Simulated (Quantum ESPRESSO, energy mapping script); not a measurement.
## MnPt: exchange couplings from total energies

Wanted: the magnetic order of MnPt, its couplings and an estimate of its ordering temperature, by LDA, QE, GBRV.

Main program and level: Quantum ESPRESSO 7.5; LDA; plane waves, collinear spin, no spin–orbit coupling.

### Step 1. Set-up

It takes space group P4/mmm (No. 123, tetragonal). Conventional cell: a = 2.830 Å, b = 2.830 Å, c = 3.660 Å, α = 90.00°, β = 90.00°, γ = 90.00°. Nearest to Mn lie 8 Pt at 2.71 Å and 4 Mn at 2.83 Å. Pt has 8 Mn at 2.71 Å and 4 Pt at 2.83 Å nearest. Farther neighbours are not listed.

No correction acts on the open shell here, which makes this the cheap baseline. These runs use Quantum ESPRESSO.

### Step 2. Run 1 (parallel; cell A, 4 atoms)

The parallel order is the zero of energy for this cell and mesh.

The potential files are GBRV's for LDA; pw.x takes the functional from them.

The input, pw.in:

```
&control
  calculation = 'scf'
  prefix = 'pw'
  outdir = './tmp/'
  pseudo_dir = './pseudo/'
  verbosity = 'low'
/
&system
  ibrav = 0
  nat = 4
  ntyp = 2
  ecutwfc = 45
  ecutrho = 360
  nbnd = 52
  occupations = 'smearing'
  smearing = 'fd'
  degauss = 0.00734986
  nspin = 2
  starting_magnetization(1) = 0.2333
/
&electrons
  conv_thr = 1.0e-08
  electron_maxstep = 120
  mixing_beta = 0.3
  mixing_mode = 'plain'
/
ATOMIC_SPECIES
  Mn 54.9380 Mn.upf
  Pt 195.0840 Pt.upf
CELL_PARAMETERS angstrom
  -2.83000000 0.00000000 0.00000000
  0.00000000 2.83000000 3.66000000
  0.00000000 2.83000000 -3.66000000
ATOMIC_POSITIONS crystal
  Mn 0.00000000 0.00000000 0.00000000
  Mn 0.00000000 0.50000000 0.50000000
  Pt 0.50000000 0.50000000 0.00000000
  Pt 0.50000000 0.00000000 0.50000000
K_POINTS automatic
  13 8 8 0 0 0
```

The run is started by

```sh
OMP_NUM_THREADS=1 mpirun -n 4 pw.x -nk 4 -in pw.in > pw.out
```

The program printed:

```text
Program PWSCF v.7.5 starts
[...]
unit-cell volume          =     395.6221 (a.u.)^3
     number of atoms/cell      =            4
[...]
number of electrons       =        62.00
     number of Kohn-Sham states=           52
     kinetic-energy cutoff     =      45.0000  Ry
     charge density cutoff     =     360.0000  Ry
     scf convergence threshold =      1.0E-08
[...]
Exchange-correlation=  SLA  PZ   NOGX NOGC
[...]
atomic species   magnetization
[...]
8 Sym. Ops., with inversion, found
[...]
number of k points=   147  Fermi-Dirac smearing, width (Ry)=  0.0073
[...]
iteration #  1     ecut=    45.00 Ry     beta= 0.30
[...]
total energy              =    -843.24557231 Ry
     estimated scf accuracy    <       4.99198165 Ry
     total magnetization       =     4.60 Bohr mag/cell
     absolute magnetization    =     4.96 Bohr mag/cell
     iteration #  2     ecut=    45.00 Ry     beta= 0.30
[...]
total energy              =    -843.51427082 Ry
     estimated scf accuracy    <       2.00355077 Ry
     total magnetization       =     6.18 Bohr mag/cell
     absolute magnetization    =     6.23 Bohr mag/cell
     iteration #  3     ecut=    45.00 Ry     beta= 0.30
[...]
total energy              =    -843.71375684 Ry
     estimated scf accuracy    <       2.93740213 Ry
     total magnetization       =     5.24 Bohr mag/cell
     absolute magnetization    =     5.41 Bohr mag/cell
     iteration #  4     ecut=    45.00 Ry     beta= 0.30
[...]
total energy              =    -844.00882554 Ry
     estimated scf accuracy    <       0.06144956 Ry
     total magnetization       =     7.26 Bohr mag/cell
     absolute magnetization    =     7.31 Bohr mag/cell
     iteration #  5     ecut=    45.00 Ry     beta= 0.30
[...]
total energy              =    -844.01451756 Ry
     estimated scf accuracy    <       0.01818675 Ry
     total magnetization       =     7.30 Bohr mag/cell
     absolute magnetization    =     7.37 Bohr mag/cell
     iteration #  6     ecut=    45.00 Ry     beta= 0.30
[...]
total energy              =    -844.01786274 Ry
     estimated scf accuracy    <       0.00349139 Ry
     total magnetization       =     7.72 Bohr mag/cell
     absolute magnetization    =     7.82 Bohr mag/cell
     iteration #  7     ecut=    45.00 Ry     beta= 0.30
[...]
total energy              =    -844.01847559 Ry
     estimated scf accuracy    <       0.00256790 Ry
     total magnetization       =     7.75 Bohr mag/cell
     absolute magnetization    =     7.84 Bohr mag/cell
     iteration #  8     ecut=    45.00 Ry     beta= 0.30
[...]
total energy              =    -844.01895155 Ry
     estimated scf accuracy    <       0.00209282 Ry
     total magnetization       =     7.82 Bohr mag/cell
     absolute magnetization    =     7.91 Bohr mag/cell
     iteration #  9     ecut=    45.00 Ry     beta= 0.30
[...]
total energy              =    -844.01942158 Ry
     estimated scf accuracy    <       0.00018353 Ry
     total magnetization       =     7.96 Bohr mag/cell
     absolute magnetization    =     8.07 Bohr mag/cell
     iteration # 10     ecut=    45.00 Ry     beta= 0.30
[...]
total energy              =    -844.01944793 Ry
     estimated scf accuracy    <       0.00007377 Ry
     total magnetization       =     7.99 Bohr mag/cell
     absolute magnetization    =     8.09 Bohr mag/cell
     iteration # 11     ecut=    45.00 Ry     beta= 0.30
[...]
total energy              =    -844.01946454 Ry
     estimated scf accuracy    <       0.00001488 Ry
     total magnetization       =     8.00 Bohr mag/cell
     absolute magnetization    =     8.11 Bohr mag/cell
     iteration # 12     ecut=    45.00 Ry     beta= 0.30
[...]
total energy              =    -844.01946468 Ry
     estimated scf accuracy    <       0.00000363 Ry
     total magnetization       =     8.00 Bohr mag/cell
     absolute magnetization    =     8.11 Bohr mag/cell
     iteration # 13     ecut=    45.00 Ry     beta= 0.30
[...]
total energy              =    -844.01946540 Ry
     estimated scf accuracy    <       0.00000003 Ry
     total magnetization       =     8.00 Bohr mag/cell
     absolute magnetization    =     8.11 Bohr mag/cell
     iteration # 14     ecut=    45.00 Ry     beta= 0.30
[...]
Magnetic moment per site  (integrated on atomic sphere of radius R)
     atom   1 (R=0.395)  charge= 13.6305  magn=  3.5544
     atom   2 (R=0.395)  charge= 13.6305  magn=  3.5544
     atom   3 (R=0.395)  charge= 13.8788  magn=  0.3440
     atom   4 (R=0.395)  charge= 13.8788  magn=  0.3440
     End of self-consistent calculation
     Number of k-points >= 100: set verbosity='high' to print the bands.
     the Fermi energy is    18.5505 ev
!    total energy              =    -844.01946541 Ry
     estimated scf accuracy    <          6.7E-09 Ry
     smearing contrib. (-TS)   =      -0.00876760 Ry
     internal energy E=F+TS    =    -844.01069780 Ry
     The total energy is F=E-TS. E is the sum of the following terms:
     one-electron contribution =    -238.96173311 Ry
     hartree contribution      =     161.59586770 Ry
     xc contribution           =    -166.16589374 Ry
     ewald contribution        =    -600.47893865 Ry
     total magnetization       =     8.00 Bohr mag/cell
     absolute magnetization    =     8.11 Bohr mag/cell
     convergence has been achieved in  14 iterations
=------------------------------------------------------------------------------=
   JOB DONE.
=------------------------------------------------------------------------------=
```

It took 2.8 min on 4 MPI ranks of Arm Neoverse V1, shared host; peak memory 0.9 GiB.

Spin moment in the sphere by atom:

```
atom  spin moment in the sphere (μB)
 Mn1                            3.55
 Mn2                            3.55
 Pt3                            0.34
 Pt4                            0.34
```

The run ends ferromagnetic.

### Step 3. Run 2 (compensated +−; cell A, 4 atoms)

This order reverses 2 of the 4 neighbours at 2.83 Å, 2 of the 2 neighbours at 3.66 Å and 4 of the 4 neighbours at 4.00 Å, counted for an average magnetic atom.

pw.in: that of step 2 with these lines changed.

```diff
@@ -10,6 +10,6 @@
   nat = 4
-  ntyp = 2
+  ntyp = 3
   ecutwfc = 45
   ecutrho = 360
-  nbnd = 52
+  nbnd = 49
   occupations = 'smearing'
@@ -19,2 +19,3 @@
   starting_magnetization(1) = 0.2333
+  starting_magnetization(2) = -0.2333
 /
@@ -27,3 +28,4 @@
 ATOMIC_SPECIES
-  Mn 54.9380 Mn.upf
+  Mn1 54.9380 Mn.upf
+  Mn2 54.9380 Mn.upf
   Pt 195.0840 Pt.upf
@@ -34,4 +36,4 @@
 ATOMIC_POSITIONS crystal
-  Mn 0.00000000 0.00000000 0.00000000
-  Mn 0.00000000 0.50000000 0.50000000
+  Mn1 0.00000000 0.00000000 0.00000000
+  Mn2 0.00000000 0.50000000 0.50000000
   Pt 0.50000000 0.50000000 0.00000000
```

The program printed:

```text
[banner, memory and clock lines left out]
Program PWSCF v.7.5 starts
[...]
unit-cell volume          =     395.6221 (a.u.)^3
     number of atoms/cell      =            4
[...]
number of electrons       =        62.00
     number of Kohn-Sham states=           49
     kinetic-energy cutoff     =      45.0000  Ry
     charge density cutoff     =     360.0000  Ry
     scf convergence threshold =      1.0E-08
[...]
Exchange-correlation=  SLA  PZ   NOGX NOGC
[...]
atomic species   magnetization
[...]
8 Sym. Ops., with inversion, found
[...]
number of k points=   147  Fermi-Dirac smearing, width (Ry)=  0.0073
[...]
iteration #  1     ecut=    45.00 Ry     beta= 0.30
[...]
total energy              =    -843.28457087 Ry
     estimated scf accuracy    <       4.93016785 Ry
     total magnetization       =     0.00 Bohr mag/cell
     absolute magnetization    =     5.08 Bohr mag/cell
     iteration #  2     ecut=    45.00 Ry     beta= 0.30
[...]
total energy              =    -843.55218833 Ry
     estimated scf accuracy    <       1.89380712 Ry
     total magnetization       =    -0.00 Bohr mag/cell
     absolute magnetization    =     6.24 Bohr mag/cell
     iteration #  3     ecut=    45.00 Ry     beta= 0.30
[...]
total energy              =    -843.71724626 Ry
     estimated scf accuracy    <       2.99669057 Ry
     total magnetization       =    -0.00 Bohr mag/cell
     absolute magnetization    =     5.29 Bohr mag/cell
[...]
total energy              =    -844.02893796 Ry
[...]
iteration # 13     ecut=    45.00 Ry     beta= 0.30
[...]
total energy              =    -844.02893804 Ry
     estimated scf accuracy    <       0.00000002 Ry
     total magnetization       =     0.00 Bohr mag/cell
     absolute magnetization    =     7.45 Bohr mag/cell
     iteration # 14     ecut=    45.00 Ry     beta= 0.30
[...]
Magnetic moment per site  (integrated on atomic sphere of radius R)
     atom   1 (R=0.395)  charge= 13.6264  magn=  3.5129
     atom   2 (R=0.395)  charge= 13.6264  magn= -3.5129
     atom   3 (R=0.395)  charge= 13.8765  magn=  0.0000
     atom   4 (R=0.395)  charge= 13.8765  magn=  0.0000
     End of self-consistent calculation
     Number of k-points >= 100: set verbosity='high' to print the bands.
     the Fermi energy is    18.7077 ev
!    total energy              =    -844.02893804 Ry
     estimated scf accuracy    <          3.9E-09 Ry
     smearing contrib. (-TS)   =      -0.00832899 Ry
     internal energy E=F+TS    =    -844.02060905 Ry
     The total energy is F=E-TS. E is the sum of the following terms:
     one-electron contribution =    -238.81441307 Ry
     hartree contribution      =     161.39157204 Ry
     xc contribution           =    -166.11882937 Ry
     ewald contribution        =    -600.47893865 Ry
     total magnetization       =     0.00 Bohr mag/cell
     absolute magnetization    =     7.45 Bohr mag/cell
     convergence has been achieved in  14 iterations
```

It took 2.6 min on 4 MPI ranks; peak memory 0.89 GiB.

Spin moment in the sphere by atom:

```
atom  spin moment in the sphere (μB)
 Mn1                            3.51
 Mn2                           -3.51
 Pt3                            0.00
 Pt4                            0.00
```

The run ends antiferromagnetic, 65.93 meV a magnetic atom below the parallel order of its cell (energies taken at zero occupation width, not the printed F).

### Step 4. Order 3: parallel, cell B of 4 atoms

The parallel order again, as the reference for this cell.

This run holds the same structure in another cell (b 4.626 → 2.830 Å, c 4.626 → 7.320 Å, α 104.6 → 90.0°).

The input, pw.in:

```
&control
  calculation = 'scf'
  prefix = 'pw'
  outdir = './tmp/'
  pseudo_dir = './pseudo/'
  verbosity = 'low'
/
&system
  ibrav = 0
  nat = 4
  ntyp = 2
  ecutwfc = 45
  ecutrho = 360
  nbnd = 52
  occupations = 'smearing'
  smearing = 'fd'
  degauss = 0.00734986
  nspin = 2
  starting_magnetization(1) = 0.2333
/
&electrons
  conv_thr = 1.0e-08
  electron_maxstep = 120
  mixing_beta = 0.3
  mixing_mode = 'plain'
/
ATOMIC_SPECIES
  Mn 54.9380 Mn.upf
  Pt 195.0840 Pt.upf
CELL_PARAMETERS angstrom
  2.83000000 0.00000000 0.00000000
  0.00000000 2.83000000 0.00000000
  0.00000000 0.00000000 7.32000000
ATOMIC_POSITIONS crystal
  Mn 0.00000000 0.00000000 0.00000000
  Mn 0.00000000 0.00000000 0.50000000
  Pt 0.50000000 0.50000000 0.25000000
  Pt 0.50000000 0.50000000 0.75000000
K_POINTS automatic
  13 13 5 0 0 0
```

The program printed:

```text
[banner, memory and clock lines left out]
Program PWSCF v.7.5 starts
[...]
unit-cell volume          =     395.6221 (a.u.)^3
     number of atoms/cell      =            4
[...]
number of electrons       =        62.00
     number of Kohn-Sham states=           52
     kinetic-energy cutoff     =      45.0000  Ry
     charge density cutoff     =     360.0000  Ry
[...]
internal energy E=F+TS    =    -844.01119479 Ry
     The total energy is F=E-TS. E is the sum of the following terms:
     one-electron contribution =    -238.96338723 Ry
     hartree contribution      =     161.59762964 Ry
     xc contribution           =    -166.16649855 Ry
     ewald contribution        =    -600.47893865 Ry
     total magnetization       =     8.01 Bohr mag/cell
     absolute magnetization    =     8.12 Bohr mag/cell
     convergence has been achieved in  14 iterations
[key lines of the parts left out:]
!    total energy              =    -844.01969836 Ry
the Fermi energy is    18.5548 ev
```

Run time: 92 s. Hardware: 4 MPI ranks; peak memory 0.69 GiB.

The run ends ferromagnetic. For each magnetic atom its energy differs from the parallel run of the first cell by -2.48 meV, an error that one common reference would have brought in.

### Step 5. Order 4: compensated +−, cell B of 4 atoms

This order reverses 0 of the 4 neighbours at 2.83 Å, 2 of the 2 neighbours at 3.66 Å and 0 of the 4 neighbours at 4.00 Å, counted for an average magnetic atom.

pw.in: that of step 4 with these lines changed.

```diff
@@ -10,6 +10,6 @@
   nat = 4
-  ntyp = 2
+  ntyp = 3
   ecutwfc = 45
   ecutrho = 360
-  nbnd = 52
+  nbnd = 49
   occupations = 'smearing'
@@ -19,2 +19,3 @@
   starting_magnetization(1) = 0.2333
+  starting_magnetization(2) = -0.2333
 /
@@ -27,3 +28,4 @@
 ATOMIC_SPECIES
-  Mn 54.9380 Mn.upf
+  Mn1 54.9380 Mn.upf
+  Mn2 54.9380 Mn.upf
   Pt 195.0840 Pt.upf
@@ -34,4 +36,4 @@
 ATOMIC_POSITIONS crystal
-  Mn 0.00000000 0.00000000 0.00000000
-  Mn 0.00000000 0.00000000 0.50000000
+  Mn1 0.00000000 0.00000000 0.00000000
+  Mn2 0.00000000 0.00000000 0.50000000
   Pt 0.50000000 0.50000000 0.25000000
```

The program printed:

```text
[banner, memory and clock lines left out]
Program PWSCF v.7.5 starts
[...]
unit-cell volume          =     395.6221 (a.u.)^3
     number of atoms/cell      =            4
[...]
number of electrons       =        62.00
     number of Kohn-Sham states=           49
     kinetic-energy cutoff     =      45.0000  Ry
     charge density cutoff     =     360.0000  Ry
[...]
internal energy E=F+TS    =    -844.01879909 Ry
     The total energy is F=E-TS. E is the sum of the following terms:
     one-electron contribution =    -238.97383406 Ry
     hartree contribution      =     161.59456135 Ry
     xc contribution           =    -166.16058772 Ry
     ewald contribution        =    -600.47893865 Ry
     total magnetization       =    -0.00 Bohr mag/cell
     absolute magnetization    =     7.67 Bohr mag/cell
     convergence has been achieved in  14 iterations
[key lines of the parts left out:]
!    total energy              =    -844.02767509 Ry
the Fermi energy is    18.6143 ev
```

It took 90 s on 4 MPI ranks; peak memory 0.69 GiB.

The run ends antiferromagnetic, 53.00 meV a magnetic atom below the parallel order of its cell (energies taken at zero occupation width, not the printed F).

### Step 6. Order 5: parallel, cell C of 4 atoms

A new cell needs its own zero of energy.

This run holds the same structure in another cell (a 2.830 → 3.660 Å, b 2.830 → 4.002 Å, c 7.320 → 4.002 Å).

The input, pw.in:

```
&control
  calculation = 'scf'
  prefix = 'pw'
  outdir = './tmp/'
  pseudo_dir = './pseudo/'
  verbosity = 'low'
/
&system
  ibrav = 0
  nat = 4
  ntyp = 2
  ecutwfc = 45
  ecutrho = 360
  nbnd = 52
  occupations = 'smearing'
  smearing = 'fd'
  degauss = 0.00734986
  nspin = 2
  starting_magnetization(1) = 0.2333
/
&electrons
  conv_thr = 1.0e-08
  electron_maxstep = 120
  mixing_beta = 0.3
  mixing_mode = 'plain'
/
ATOMIC_SPECIES
  Mn 54.9380 Mn.upf
  Pt 195.0840 Pt.upf
CELL_PARAMETERS angstrom
  0.00000000 0.00000000 -3.66000000
  2.83000000 2.83000000 0.00000000
  2.83000000 -2.83000000 0.00000000
ATOMIC_POSITIONS crystal
  Mn 0.00000000 0.00000000 0.00000000
  Mn 0.00000000 0.50000000 0.50000000
  Pt 0.50000000 0.50000000 0.00000000
  Pt 0.50000000 0.00000000 0.50000000
K_POINTS automatic
  10 9 9 0 0 0
```

The program printed:

```text
[banner, memory and clock lines left out]
Program PWSCF v.7.5 starts
[...]
unit-cell volume          =     395.6221 (a.u.)^3
     number of atoms/cell      =            4
[...]
number of electrons       =        62.00
     number of Kohn-Sham states=           52
     kinetic-energy cutoff     =      45.0000  Ry
     charge density cutoff     =     360.0000  Ry
[...]
internal energy E=F+TS    =    -844.01127046 Ry
     The total energy is F=E-TS. E is the sum of the following terms:
     one-electron contribution =    -238.95894276 Ry
     hartree contribution      =     161.58990116 Ry
     xc contribution           =    -166.16329022 Ry
     ewald contribution        =    -600.47893865 Ry
     total magnetization       =     7.98 Bohr mag/cell
     absolute magnetization    =     8.09 Bohr mag/cell
     convergence has been achieved in  14 iterations
[key lines of the parts left out:]
!    total energy              =    -844.01970806 Ry
the Fermi energy is    18.5557 ev
```

It took 1.7 min on 4 MPI ranks; peak memory 0.7 GiB.

The run ends ferromagnetic. For each magnetic atom its energy differs from the parallel run of the first cell by -2.77 meV, an error that one common reference would have brought in.

### Step 7. Run 6 (compensated +−; cell C, 4 atoms)

This order reverses 4 of the 4 neighbours at 2.83 Å, 0 of the 2 neighbours at 3.66 Å and 0 of the 4 neighbours at 4.00 Å, counted for an average magnetic atom.

pw.in: that of step 6 with these lines changed.

```diff
@@ -10,6 +10,6 @@
   nat = 4
-  ntyp = 2
+  ntyp = 3
   ecutwfc = 45
   ecutrho = 360
-  nbnd = 52
+  nbnd = 49
   occupations = 'smearing'
@@ -19,2 +19,3 @@
   starting_magnetization(1) = 0.2333
+  starting_magnetization(2) = -0.2333
 /
@@ -27,3 +28,4 @@
 ATOMIC_SPECIES
-  Mn 54.9380 Mn.upf
+  Mn1 54.9380 Mn.upf
+  Mn2 54.9380 Mn.upf
   Pt 195.0840 Pt.upf
@@ -34,4 +36,4 @@
 ATOMIC_POSITIONS crystal
-  Mn 0.00000000 0.00000000 0.00000000
-  Mn 0.00000000 0.50000000 0.50000000
+  Mn1 0.00000000 0.00000000 0.00000000
+  Mn2 0.00000000 0.50000000 0.50000000
   Pt 0.50000000 0.50000000 0.00000000
```

The program printed:

```text
[banner, memory and clock lines left out]
Program PWSCF v.7.5 starts
[...]
unit-cell volume          =     395.6221 (a.u.)^3
     number of atoms/cell      =            4
[...]
number of electrons       =        62.00
     number of Kohn-Sham states=           49
     kinetic-energy cutoff     =      45.0000  Ry
     charge density cutoff     =     360.0000  Ry
[...]
internal energy E=F+TS    =    -844.06693401 Ry
     The total energy is F=E-TS. E is the sum of the following terms:
     one-electron contribution =    -238.71588365 Ry
     hartree contribution      =     161.24109494 Ry
     xc contribution           =    -166.11320665 Ry
     ewald contribution        =    -600.47893865 Ry
     total magnetization       =    -0.00 Bohr mag/cell
     absolute magnetization    =     7.55 Bohr mag/cell
     convergence has been achieved in  13 iterations
[key lines of the parts left out:]
!    total energy              =    -844.06932361 Ry
the Fermi energy is    18.9268 ev
```

It took 91 s on 4 MPI ranks; peak memory 0.7 GiB; 6 min of CPU time.

The run ends antiferromagnetic, 358.10 meV a magnetic atom below the parallel order of its cell (energies taken at zero occupation width, not the printed F).

(Continued in part 2 of 2.)

[Logs and program files are shortened in this print: banners, set-up blocks, solver, clock and traceback lines can be left out without a mark of their own.]

[Logs are printed without paths, hosts, clocks, repeated set-up lines and the standing remarks that a program may print on its own settings, such as how far it seeks lower states.]

[Hosts, paths, dates, database ids (printed as entryN), source tags and the programs' standing remarks are cut or masked in the printed files.]

[Where a cell is said to come from a database of computed structures, the database is the Materials Project.]
